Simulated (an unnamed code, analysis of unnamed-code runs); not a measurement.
Entries from a set of simulations; values are calculated unless marked as measured.

**Vibrations at H_i in AlH3 (R-3c)**

The cell holds 65 atoms: 16 Al and 49 H. Cell: a = 9.364 Å, b = 9.364 Å, c = 9.364 Å, α = 56.5°, β = 56.5°, γ = 56.5°. It derives from AlH3 (space group R-3c). Nearest the centre at fractional (0.091, 0.091, 0.091): H37 at 1.36 Å, H65 at 1.70 Å, H16 at 1.77 Å, H22 at 1.81 Å, H19 at 1.82 Å, H15 at 1.83 Å, H36 at 1.88 Å, Al2 at 2.16 Å.

| Item | Value |
| --- | --- |
| method | plane-wave PAW DFT, r2SCAN; finite-displacement force constants among the atoms nearest to a defect, the others at rest |
| program | unnamed code |
| settings | cutoff 500 eV, 1×1×1 k-mesh, smearing width 0.01 eV, host energy dense -147.131 eV/atom, host miss at planned k 0.0239863 eV/atom, planned k 1x1x1 Gamma-centred, sites displaced 5, cell from the host's, relaxed in a run of its own |
| cost | 1 run, 6.6 min in all on 4 threads of Arm Neoverse N1, shared host (the runs of this entry) |
| notes | The run is spin-polarised, with a total moment of 1.00 μB a cell (absolute 1.22). One k-point samples the zone, so gaps and level spacings can miss the band edges. The program’s warnings: locked moment state unchecked and xc grid below advised for finite displacements. Limits: harmonic modes at zero temperature, the far atoms held, one cell of 65 atoms sampled at the zone centre, and r2SCAN’s own bond lengths, which move frequencies by a few per cent. The run warns that the grid of the exchange–correlation energy is coarse for finite displacements. |
| atoms displaced | 5 |
| highest modes | 3957, 1788, 1700, 1616 cm⁻¹ |
| highest mode lies on | 2 H atoms, share 1.00 |

The highest mode among the displaced atoms lies at 3957 cm⁻¹, with a share of 1.00 on 2 H atoms. More than 3 % above the host's highest zone-centre mode (2039 cm⁻¹, from a linear-response run of the host's unit cell, which may be at another functional or a lower cutoff, so it is good to some per cent) lie 3957 cm⁻¹ (2 H atoms). A mode above the host's spectrum can't spread into the crystal, and holding atoms can only lower the highest mode, so that one is local unless the host has higher modes off the zone centre.

### Vibrations at H_i in AlH3 (R-3c)

The cell holds 65 atoms: 16 Al and 49 H. Its edges and angles: a = 9.364 Å, b = 9.364 Å, c = 9.364 Å, α = 56.5°, β = 56.5°, γ = 56.5°. It derives from AlH3 (space group R-3c). Nearest the centre at fractional (0.091, 0.091, 0.091): H65 at 1.32 Å, H22 at 1.66 Å, H36 at 1.76 Å, H15 at 1.82 Å, H16 at 1.82 Å, H37 at 1.83 Å, H19 at 1.88 Å, Al2 at 2.15 Å. The cell carries charge +1.

- method: plane-wave PAW DFT, r2SCAN; finite-displacement force constants among the atoms nearest to a defect, the others at rest
- program: unnamed code
- settings: cutoff 500 eV, 1×1×1 k-mesh, smearing width 0.01 eV, host energy dense -147.131 eV/atom, host miss at planned k 0.0239863 eV/atom, planned k 1x1x1 Gamma-centred, sites displaced 5, cell from the host's, relaxed in a run of its own
- cost: 1 run, 2.8 min in all on 4 threads of Arm Neoverse N1, shared host (the runs of this entry)
- notes: The cell carries charge +1 in a uniform background. One k-point samples the zone, so gaps and level spacings can miss the band edges. The program’s warnings: xc grid below advised for finite displacements. Limits: harmonic modes at zero temperature, the far atoms held, one cell of 65 atoms sampled at the zone centre, and r2SCAN’s own bond lengths, which move frequencies by a few per cent. The run warns that the grid of the exchange–correlation energy is coarse for finite displacements.
- atoms displaced: 5
- highest modes: 3994, 1806, 1700, 1602 cm⁻¹
- highest mode lies on: 2 H atoms, share 1.00

The highest mode among the displaced atoms lies at 3994 cm⁻¹, with a share of 1.00 on 2 H atoms. More than 3 % above the host's highest zone-centre mode (2039 cm⁻¹, from a linear-response run of the host's unit cell, which may be at another functional or a lower cutoff, so it is good to some per cent) lie 3994 cm⁻¹ (2 H atoms). A mode above the host's spectrum can't spread into the crystal, and holding atoms can only lower the highest mode, so that one is local unless the host has higher modes off the zone centre.

[Hosts, paths, dates, database ids (printed as entryN), source tags and the programs' standing remarks are cut or masked in the printed files.]
